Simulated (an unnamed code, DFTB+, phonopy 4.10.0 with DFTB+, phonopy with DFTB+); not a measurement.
# CdS (Fm-3m): a ladder of cost for phonons, part 2 of 4

Wanted: phonons of CdS (Fm-3m) from tight binding beside DFT, with their cost.

unnamed code; DFT LDA, scalar-relativistic, plane waves, PAW (first level; the others are named where they enter).

So far. Step 4 (Relaxing the cell and atoms): Little changed from the start: no atom moved by 0.005 Å and no cell edge by 0.1 %. Step 5 (Tight relaxation): The pressure is down to 0.005 GPa, small enough for phonons.

**6. Reference phonons by linear response**

Linear response needs no supercell and no finite shift, so it serves as the reference.

input.yaml

```yaml
crystal:
  lattice:
    - [-2.6697420225, 0.0, 2.6697420225]
    - [0.0, 2.6697420225, 2.6697420225]
    - [-2.6697420225, 2.6697420225, 0.0]
  atoms:
    - { symbol: Cd, position: [0.0, 0.0, 0.0] }
    - { symbol: S, position: [0.5, 0.5, 0.5] }
kpoints:
  mp_grid: { grid: [12, 12, 12] }
hamiltonian:
  xc: lda
scf:
  occupations: { method: methfessel_paxton, width: 0.15 }
output:
  eigenvalues: true
phonons:
  method: dfpt
  qmesh: [3, 3, 3]
  temperatures: { t_max: 1000, t_step: 50 }
  qpath:
    path:
      - [[0.0, 0.0, 0.0], [0.0, 0.5, 0.5], [0.0, 0.625, 0.375]]
      - [[-0.375, 0.375, 0.0], [0.0, 0.0, 0.0], [0.0, 0.5, 0.0], [-0.25, 0.5, 0.25], [0.0, 0.5, 0.5]]
    npoints: 12
```

On the command line:

```
$ dft run input.yaml --threads 2 --pin off --max-ram 5120MiB --backend cpu --events-out ev --progress --plain --runs-dir out
```

Numbers of over 12 decimals in the logs are rounded to 6 here.

Output:

```text
[...]
Crystal: 2 atoms, lattice volume = 38.057 Å³
Basis set: ecut = 420 eV, 725 PW (Γ), exchange–correlation on 54×54×54 points (8 copies of the dense FFT grid, shifted against one another)
Bands: 17, of which v1, the nominal top of the filled ones, is band 13 counted from 1 (12 counted from 0)
Symmetry: 48 space group operations
k-points: 72 of 1728
[...]
SCF iter   1: F=—  HF=-8988.508637 eV  |F-HF|=—  |Δ(HF+E_count)|=         —  Δρ=8.97e-3  dr2=2.26e-2  ethr=1.77e-3  ⟨swp⟩=4.6  Hψ=5719  notcnv=0
[...]
SCF iter   7: F=-8988.501169 eV  HF=-8988.501169 eV  |F-HF|=7.28e-12  |Δ(HF+E_count)|=  6.38e-10  S|Δr|=    0.00e0  Δρ=1.85e-7  dr2=9.11e-12  ethr=1.00e-12  ⟨swp⟩=4.0  Hψ=5749  notcnv=0
SCF 1 converged in 7 iterations: F = -8988.501169 eV  dr2 = 9.11e-12
[...]
SCF iter   1: F=—  HF=-8988.501174 eV  |F-HF|=—  |Δ(HF+E_count)|=         —  Δρ=3.17e-7  dr2=1.47e-11  ethr=3.46e-8  ⟨swp⟩=3.0  Hψ=9140  notcnv=0
eigensolver tolerance schedule: the retry pair's looser diagonalisation over-reported the residual by 611886.51 of it (diagonalisation noise at an unbounded share of the residual, at the tolerance the schedule requests for it); recorded, not acted on — ethr = c·dr2/N_el stays at c = 1.0e-1
[...]
SCF iter   2: F=—  HF=-8988.501169 eV  |F-HF|=—  |Δ(HF+E_count)|=   4.21e-6  S|Δr|=    0.00e0  Δρ=1.18e-7  dr2=3.16e-12  ethr=1.00e-12  ⟨swp⟩=2.2  Hψ=5044  notcnv=0
SCF iter   3: F=-8988.501169 eV  HF=-8988.501169 eV  |F-HF|=0.00e0  |Δ(HF+E_count)|=  1.82e-12  S|Δr|=    0.00e0  Δρ=6.34e-8  dr2=6.51e-13  ethr=1.00e-12  ⟨swp⟩=1.0  Hψ=2736  notcnv=0
SCF 2 converged in 3 iterations: F = -8988.501169 eV  dr2 = 6.51e-13
phonons: the bands overlap, so this run is a metal and interpolates without the dipole-dipole term. If the crystal is really an insulator or semiconductor, its LO-TO splitting is missing
NSCF: frozen V_eff on 72 k-points
[...]
DFPT response loops at q = (0, 0, 0) (fractional): preconditioner auto → Kerker (q_TF=auto, 2.560 Å⁻¹) (partly filled bands, converged f_vac=0.000); β = 1.00, the filter's whole step (`scf.mixing.beta` (0.50) is not read by the response loops under this deck's `scf.mixing.preconditioner`; to damp them name `kerker` or `kerker_dos`, under which they read `scf.mixing.beta`, and type it under 1.00, their step now; both keys bind the ground state too); Broyden in place of MSR1
[...]
SCF converged after 7 iterations
[...]
Free energy (F): -8988.501169 eV
[...]
Internal energy: -8988.501904 eV  (E = F + TS)
E sigma→0 (E₀):  -8988.501353 eV
Entropy (-TS):   0.000734 eV (0.367 meV/atom)
Fermi energy:    10.782718 eV
[...]
--- Band table (eV; the first three rows and the last of 72) ---
  k-point 0: bands = [... 9 lower, 2.8699, 9.7536, 9.7536, 9.7536, 11.7059, 19.8117, 19.8117, 19.8117]
  k-point 1: bands = [... 9 lower, 2.8862, 9.0984, 9.8107, 9.8107, 12.3530, 19.0682, 19.7378, 19.7378]
  k-point 2: bands = [... 9 lower, 2.9328, 8.0050, 9.9695, 9.9695, 13.3723, 18.0596, 19.0633, 19.0633]
  k-point 71: bands = [... 9 lower, 3.8334, 7.0474, 7.0474, 7.4428, 14.1927, 17.3424, 18.2459, 18.2459]
--- Phonons (Γ-DFPT): 2 representative perturbations + reference (Σ response iterations 6) ---
  ASR residual: 1.614e-4 → 0.000e0 eV/Å²; symmetrization residual: 4.145e-6 eV/Å²
  ASR residual per site (eV/Å²): 4.61e-5 1.61e-4
  Γ frequencies (cm⁻¹): 0.00 0.00 0.00 151.98 151.98 151.98
--- Phonons (arbitrary-q DFPT): 4 irreducible q on the 3×3×3 mesh ---
  q = [0.0000, 0.0000, 0.0000] (star 1, of the zone-centre solve; hermiticity 3.91e-6, symmetrization 2.93e-12): -0.00 -0.00 0.00 151.98 151.98 151.98
  q = [0.0000, 0.0000, 0.3333] (star 8, 2 solved perturbations on 936 of 1728 k-point pairs; hermiticity 1.69e-6, symmetrization 1.41e-11): 71.61 71.61 108.23 108.23 137.61 275.38
  q = [0.0000, 0.3333, 0.3333] (star 6, 4 solved perturbations in 1608 linear systems a pass and spin channel, the states on 510 of 1728 k-point pairs; hermiticity 3.72e-6, symmetrization 5.61e-11): 53.61 53.61 113.20 198.62 198.62 250.34
[...]
sum rule: each row above includes the acoustic sum rule's correction from the zone centre's row sums; it moved no ω² by more than (1.17 cm⁻¹)²
  mesh force constants: q→R imaginary residual 1.69e-16; ASR residual 1.614e-4 → 0.000e0 eV/Å²; symmetrization residual 5.329e-15 eV/Å²
  interpolated dispersion: 74 rows × 6 modes
  density of states and harmonic sums: on the 21×21×21 q-mesh, interpolated from the force constants of a 3×3×3 supercell (no non-analytic term)
  largest difference from the sums on the solved wave vectors: F 2.65e-2 eV, S 3.60e-5 and C_V 9.55e-6 eV/K
  zero-point energy: 0.052705 eV/cell   skipped modes (ω ≤ 0): 3   left out of the sums: 5.40e-5 of the cell's modes: C_V's classical limit lies that fraction below 3 k_B per atom; for a crystal, a wire or a layer, F and S can be off by more, and a phonons.interpolated_qmesh denser along its periods is the remedy for the sampling
```

Run time: 2.5 min. Hardware: 2 threads of Intel Xeon Platinum 8375C at 2.90GHz (Ice Lake), shared host; peak memory 1.6 GiB.

Numbers from this step:

* sum-rule residual before enforcement: 1.61e-4 eV/Å²
* lowest frequency on the path: 0 cm⁻¹
* share of modes beyond 3i cm⁻¹ on the dense interpolated mesh: 0
* mean frequency: 141.7 cm⁻¹
* Debye temperature (second moment): 295 K
* logarithmic mean frequency: 123.9 cm⁻¹
* highest optical zone-centre mode (no LO-TO term): 152.0 cm⁻¹
* lowest optical zone-centre mode: 152.0 cm⁻¹
* lowest mode on the q mesh (acoustic ones at the zone centre apart): 53.61 cm⁻¹
* zero-point energy per atom: 26.35 meV
* heat capacity at 300 K: 23.80 J/(mol atoms K)
* vibrational entropy at 300 K: 38.50 J/(mol atoms K)

Frequencies (cm⁻¹) at each irreducible wavevector; negative means imaginary. Frequencies by wavevector:

```tsv
q (fractions)	star	mode 1	mode 2	mode 3	mode 4	mode 5	mode 6
0 0 0	1	0	0	0	152	152	152
0 0 0.3333	8	71.61	71.61	108.2	108.2	137.6	275.4
0 0.3333 0.3333	6	53.61	53.61	113.2	198.6	198.6	250.3
0 0.3333 -0.3333	12	78.9	80.93	119.2	138.9	243.3	251.9
```

No LO-TO term; unit eigenvectors of the mass-weighted matrix. The modes at Γ (shares of kinetic energy by element, %):

```tsv
mode	frequency (cm⁻¹)	symmetry	Cd %	S %
1	0.0	T1u	78	22
2	0.0	T1u	78	22
3	0.0	T1u	78	22
4	152.0	T1u	22	78
5	152.0	T1u	22	78
6	152.0	T1u	22	78
```

Displacements in mode 4 (152.0 cm⁻¹), the largest set to 1:
```
Cd1 -0.13 -0.29  0.23
S2   0.45  1.00 -0.82
```

The lowest mode on the 3×3×3 mesh, acoustic ones at Γ apart, lies at 54 cm⁻¹.

**7. Forces on displaced supercells, DFTB+ GFN1-xTB**

Moving one atom of a 3×3×3 supercell by 0.01 Å and reading all forces gives a row of force constants; symmetry keeps the number of cells small. Extended tight binding keeps a minimal basis and fitted matrix elements, to save cost against DFT; its parameters were fitted to molecules.

This step: GFN1-xTB tight binding, periodic (DFTB+ 25.1).

forces.py

```python
import os
import numpy as np
from ase.io import read, write
from ase.units import Rydberg
from ase.calculators.dftb import Dftb
from glob import glob

def calculator(label):
    return Dftb(label=label, directory=label, kpts={'size': (4, 4, 4), 'gamma': True}, Hamiltonian_='xTB', Hamiltonian_Method='GFN1-xTB', Hamiltonian_SCCTolerance=1e-8, Hamiltonian_MaxSCCIterations=200, Hamiltonian_Filling='Fermi { Temperature [K] = 1160 }', Hamiltonian_Mixer='Broyden { MixingParameter = 0.1 }')

forces = []
for name in sorted(glob('POSCAR-*')):
    atoms = read(name, format='vasp')
    atoms.calc = calculator(name.replace('POSCAR', 'disp'))
    forces.append(atoms.get_forces())
    print(name, 'energy', round(atoms.get_potential_energy(), 6), 'eV  largest force', round(float(abs(forces[-1]).max()), 5), 'eV/A', flush=True)
np.save('forces.npy', np.array(forces))
```

POSCAR

```
Cd S 
 1.0000000000000000
    -2.6697420224999999    0.0000000000000000    2.6697420224999999
     0.0000000000000000    2.6697420224999999    2.6697420224999999
    -2.6697420224999999    2.6697420224999999    0.0000000000000000
 Cd  S  
   1   1
Direct
 -0.0000000000000000  0.0000000000000000 -0.0000000000000000
  0.5000000000000000  0.5000000000000000  0.5000000000000000
```

displace.py

```python
import phonopy
from phonopy.interface.calculator import read_crystal_structure, write_supercells_with_displacements
cell, info = read_crystal_structure('POSCAR', interface_mode='vasp')
ph = phonopy.Phonopy(cell, supercell_matrix=[3, 3, 3], primitive_matrix='P')
ph.generate_displacements(distance=0.01)
write_supercells_with_displacements('vasp', ph.supercell, ph.supercells_with_displacements)
ph.save('phonopy_disp.yaml')
print(len(ph.supercells_with_displacements), 'displaced supercells of', len(ph.supercell), 'atoms')
```

On the command line:

```
$ python displace.py
$ OMP_NUM_THREADS=2 python forces.py
```

Output:

```text
POSCAR-001 energy -3394.413875 eV  largest force 0.02195 eV/A
POSCAR-002 energy -3394.413837 eV  largest force 0.02722 eV/A
```

The largest force components lie between 0.022 and 0.027 eV/Å.

**8. Force constants by phonopy, DFTB+ GFN1-xTB**

Forces over shifts give the constants, symmetry fills in the rest, and the drift of the forces is removed so that the acoustic modes vanish at Γ. Only wavevectors that fit the supercell are exact.

phonons.py

```python
import numpy as np
import phonopy

ph = phonopy.load('phonopy_disp.yaml', produce_fc=False, is_nac=False)
f = np.load('forces.npy')
ph.forces = f - f.mean(axis=1, keepdims=True)
ph.produce_force_constants()
ph.symmetrize_force_constants()
ph.run_mesh([3, 3, 3], is_gamma_center=True)
m = ph.get_mesh_dict()
for q, w, x in zip(m['qpoints'], m['weights'], m['frequencies']):
    print('q', np.round(q, 4), 'weight', w, 'THz', np.round(x, 3))
ph.run_mesh([15, 15, 15], is_gamma_center=True)
ph.run_thermal_properties(temperatures=[100, 300], cutoff_frequency=0.05)
for t, F, S, C in zip(*ph.thermal_properties.thermal_properties):
    print(f'T {t:.0f} K  F {F:.3f} kJ/mol  S {S:.3f} J/K/mol  Cv {C:.3f} J/K/mol')
```

On the command line:

```
$ python phonons.py
```

Output:

```text
<dir> DeprecationWarning: get_mesh_dict() is deprecated. Use the mesh property to access the Mesh result object; its qpoints, weights, frequencies, eigenvectors, and group_velocities attributes replace the dict keys.
  m = ph.get_mesh_dict()
q [0. 0. 0.] weight 1 THz [-0.     0.     0.     3.573  3.573  3.573]
q [0.3333 0.     0.    ] weight 8 THz [2.063 2.063 3.239 3.254 3.254 7.555]
q [0.3333 0.3333 0.    ] weight 6 THz [1.469 1.469 2.977 5.028 5.028 7.158]
q [-0.3333  0.3333  0.    ] weight 12 THz [2.091 2.243 3.046 4.058 6.17  6.7  ]
T 100 K  F 3.139 kJ/mol  S 33.938 J/K/mol  Cv 37.413 J/K/mol
T 300 K  F -9.181 kJ/mol  S 82.375 J/K/mol  Cv 48.039 J/K/mol
```

Worked out from the results:

| Property | Result |
| --- | --- |
| mean frequency | 126.7 cm⁻¹ |
| Debye temperature (second moment) | 263 K |
| logarithmic mean frequency | 110.7 cm⁻¹ |
| highest optical zone-centre mode (no LO-TO term) | 119.2 cm⁻¹ |
| lowest optical zone-centre mode | 119.2 cm⁻¹ |
| lowest mode on the q mesh (acoustic ones at the zone centre apart) | 49.01 cm⁻¹ |
| zero-point energy per atom | 23.56 meV |
| heat capacity at 300 K | 24.02 J/(mol atoms K) |
| vibrational entropy at 300 K | 41.20 J/(mol atoms K) |

No LO-TO term; unit eigenvectors of the mass-weighted matrix. The modes at Γ (shares of kinetic energy by element, %):

```tsv
mode	frequency (cm⁻¹)	symmetry	Cd %	S %
1	0.0	T1u	78	22
2	0.0	T1u	78	22
3	0.0	T1u	78	22
4	119.2	T1u	22	78
5	119.2	T1u	22	78
6	119.2	T1u	22	78
```

Frequencies (cm⁻¹) at each irreducible wavevector; negative means imaginary. Frequencies by wavevector:

```tsv
q (fractions)	star	mode 1	mode 2	mode 3	mode 4	mode 5	mode 6
0 0 0	1	0	0	0	119.2	119.2	119.2
0.3333 0 0	8	68.8	68.8	108	108.5	108.5	252
0.3333 0.3333 0	6	49.01	49.01	99.31	167.7	167.7	238.8
-0.3333 0.3333 0	12	69.75	74.83	101.6	135.4	205.8	223.5
```

Phonopy, no LO-TO term. Phonon branches along the path, in cm⁻¹:

```tsv
point	branch 1	branch 2	branch 3	branch 4	branch 5	branch 6
Γ	0	0	0	119	119	119
halfway	39	39	98	154	154	213
X	54	54	82	182	182	257
halfway	59	64	81	173	190	248
U	69	76	86	152	210	225
jump to K	69	76	86	152	210	225
halfway	33	74	100	110	156	227
Γ	0	0	0	119	119	119
halfway	58	58	81	117	117	223
L	78	78	93	93	137	271
halfway	72	76	112	128	163	249
W	68	68	93	178	206	206
halfway	57	75	79	180	186	240
X	54	54	82	182	182	257
```

The phonon branches as a text plot (rows in cm⁻¹):

```
    266 |                                      ******
    254 |          *****                      *      **        **
    243 |        **     *                    *                *
    232 |       *        *  *****                      *     *
    221 |                 **                *           **  *
    209 |      *         ***     *         *              **
    198 |     *         *   *     *                     ** **
    187 |            ***     *            *            *     ****
    175 |    *    *** **      *    *                      *****
    164 |       **      *      *         *            *  *
    153 |   *  *         *      **                   * **
    141 |  * **           **      * *   *        **
    130 |  **               *      ****         *  ** *
    119 |**                  **   ************ *     *
    107 |                   *  ***            **   ** **
     96 |     *****       **    *            *  ****    ****
     85 |    *     *******       *          *               *****
     74 |               ***********           *****************
     62 |   *         ****  **    *        ***             *** *
     51 |  *     ******       *    *      **                  ***
     40 |      **              *    *    **
     28 | *  **                 **      **
     17 |   *                     ** **
      6 |***                        ****
         Γ           X  U|K            Γ         L        W     X
```

The phonon density of states has structure finer than the step of the table below, so its rows give means over 10 cm⁻¹, whole bins alone (the curve runs from -10 to 289 cm⁻¹). Peaks (cm⁻¹: height): Cd 76.5: 0.0975, 99.1: 0.0382; S 117.9: 0.0215, 127.3: 0.0240, 140.5: 0.0274, 151.8: 0.0254, 166.8: 0.0252, 238.3: 0.0343.

Phonopy on the run's constants, 19x19x19 mesh, Gaussian sigma 2.1 cm-1. Phonon density of states against wavenumber; means over each step; values in 1/cm⁻¹/cell:

```tsv
wavenumber (cm⁻¹)	Cd	S
0	1.1e-4	3.1e-5
10	8.0e-4	2.2e-4
20	0.00287	7.2e-4
30	0.00565	0.00124
40	0.00983	0.00176
50	0.0227	0.00276
60	0.0415	0.00348
70	0.0647	0.00319
80	0.0505	0.00120
90	0.0193	0.00130
100	0.0323	0.00922
110	0.0185	0.0170
120	0.00924	0.0191
130	0.00636	0.0198
140	0.00490	0.0222
150	0.00257	0.0210
160	0.00198	0.0202
170	0.00164	0.0215
180	0.00122	0.0187
190	7.2e-4	0.0130
200	4.8e-4	0.00928
210	2.7e-4	0.00497
220	3.3e-4	0.00832
230	4.4e-4	0.0182
240	5.2e-4	0.0319
250	3.1e-4	0.0184
260	1.4e-4	0.00850
270	2.0e-5	0.00263
280	0	1.4e-5
```

Harmonic thermodynamic functions per atom, summed by phonopy over a mesh off the zone centre; melting is ignored. Thermodynamic functions:

```tsv
T (K)	F_vib (meV/atom)	S (J/mol-atom/K)	C_V (J/mol-atom/K)
0	23.56	0	0
50	22.44	6.547	11.05
100	16.26	16.98	18.71
200	-9.56	31.65	22.98
300	-47.61	41.2	24.02
400	-94.08	48.17	24.42
500	-146.9	53.64	24.6
600	-204.9	58.14	24.71
700	-267.2	61.95	24.77
800	-333.2	65.26	24.81
900	-402.4	68.19	24.84
1000	-474.4	70.81	24.86
```

The highest mode goes from 299 cm⁻¹ in the first level to 271 cm⁻¹ in the same cell, which was relaxed with LDA and not with GFN1-xTB.

**9. Side by side: unnamed-code LDA and DFTB+ GFN1-xTB**

Modes are matched by rank at each shared wavevector, so modes of unlike symmetry can be paired where their order differs.

Worked out from the results:

* root-mean-square difference: 21.35 cm⁻¹
* largest difference: 37.47 cm⁻¹
* root-mean-square difference on the path: 20.6 cm⁻¹
* largest difference on the path: 37.7 cm⁻¹

The 12 of 21 modes that differ most. Frequencies side by side:

```tsv
q (reciprocal lattice)	mode	unnamed-code LDA (cm⁻¹)	DFTB+ GFN1-xTB (cm⁻¹)
0 0 0	4	152	119.2
0 0 0	5	152	119.2
0 0 0	6	152	119.2
0 0 0.3333	5	137.6	108.5
0 0 0.3333	6	275.4	252
0 0.3333 0.3333	3	113.2	99.31
0 0.3333 0.3333	4	198.6	167.7
0 0.3333 0.3333	5	198.6	167.7
0 0.3333 0.3333	6	250.3	238.8
0 0.3333 -0.3333	3	119.2	101.6
0 0.3333 -0.3333	5	243.3	205.8
0 0.3333 -0.3333	6	251.9	223.5
```

Lines: unnamed-code LDA. Phonon branches along the path, in cm⁻¹:

```tsv
point	branch 1	branch 2	branch 3	branch 4	branch 5	branch 6
Γ	0	0	0	152	152	152
halfway	46	46	116	183	183	214
X	56	56	88	215	215	288
halfway	63	70	87	202	223	281
U	76	83	100	167	241	260
K	76	83	100	167	241	260
halfway	50	81	93	124	187	243
Γ	0	0	0	152	152	152
halfway	62	62	108	126	126	245
L	67	67	93	93	166	299
halfway	77	87	129	130	186	281
W	76	76	108	188	244	244
halfway	63	84	86	202	221	274
X	56	56	88	215	215	288
```

The same for DFTB+ GFN1-xTB:

```tsv
point	branch 1	branch 2	branch 3	branch 4	branch 5	branch 6
Γ	0	0	0	119	119	119
X	54	54	82	182	182	257
U	69	76	86	152	210	225
K	69	76	86	152	210	225
Γ	0	0	0	119	119	119
L	78	78	93	93	137	271
W	68	68	93	178	206	206
X	54	54	82	182	182	257
```

The first set of phonon branches as a text plot (rows in cm⁻¹):

```
    293 |            *                          ******          *
    280 |          ** ***                     **      *       **
    268 |         *      *                             *     *
    255 |        *        ******             *          **  *
    243 |                ***    *           *             **
    231 |       *       *   *    *         *            **  *
    218 |      *    ****     *                         *     ****
    206 |         **  **      *   *       *                   **
    193 |     * **      *      **  *                      ****
    181 |    ***                 *       *            *  *
    168 |   **           *        ***   *        *** *  *
    156 |****                       ****        *   *  *
    143 |                 **        *   ***   **
    131 |                   ****   *       **        **
    118 |      ***        **    * *          *       * **
    106 |     *   *          *   *          * **    *    ****
     93 |    *     ****  *    *** *        *    ****         * **
     81 |   *          **********                  ************
     69 |              ***   **  * *      *  ********      *** *
     56 |  *    *******        *  *      * **                 ***
     44 |     **                ** **     *
     31 | *  *                    ***   **
     19 |  **                       *** *
      6 |**                          ***
         Γ           X   K             Γ         L        W     X
```

Differences on the mesh leave out the acoustic modes at Γ and count each listed wavevector once.

The largest difference on the solved modes is 37.5 cm⁻¹, 13 % of the first level's highest frequency, between 243 and 206 cm⁻¹ as paired by rank.

[end of part 2 of 4]

[Host names and launcher messages were left out of these logs when they were recorded.]

[Logs are printed without paths, hosts, clocks, repeated set-up lines and the standing remarks that a program may print on its own settings, such as how far it seeks lower states.]

[Hosts, paths, dates, database ids (printed as entryN), source tags and the programs' standing remarks are cut or masked in the printed files.]
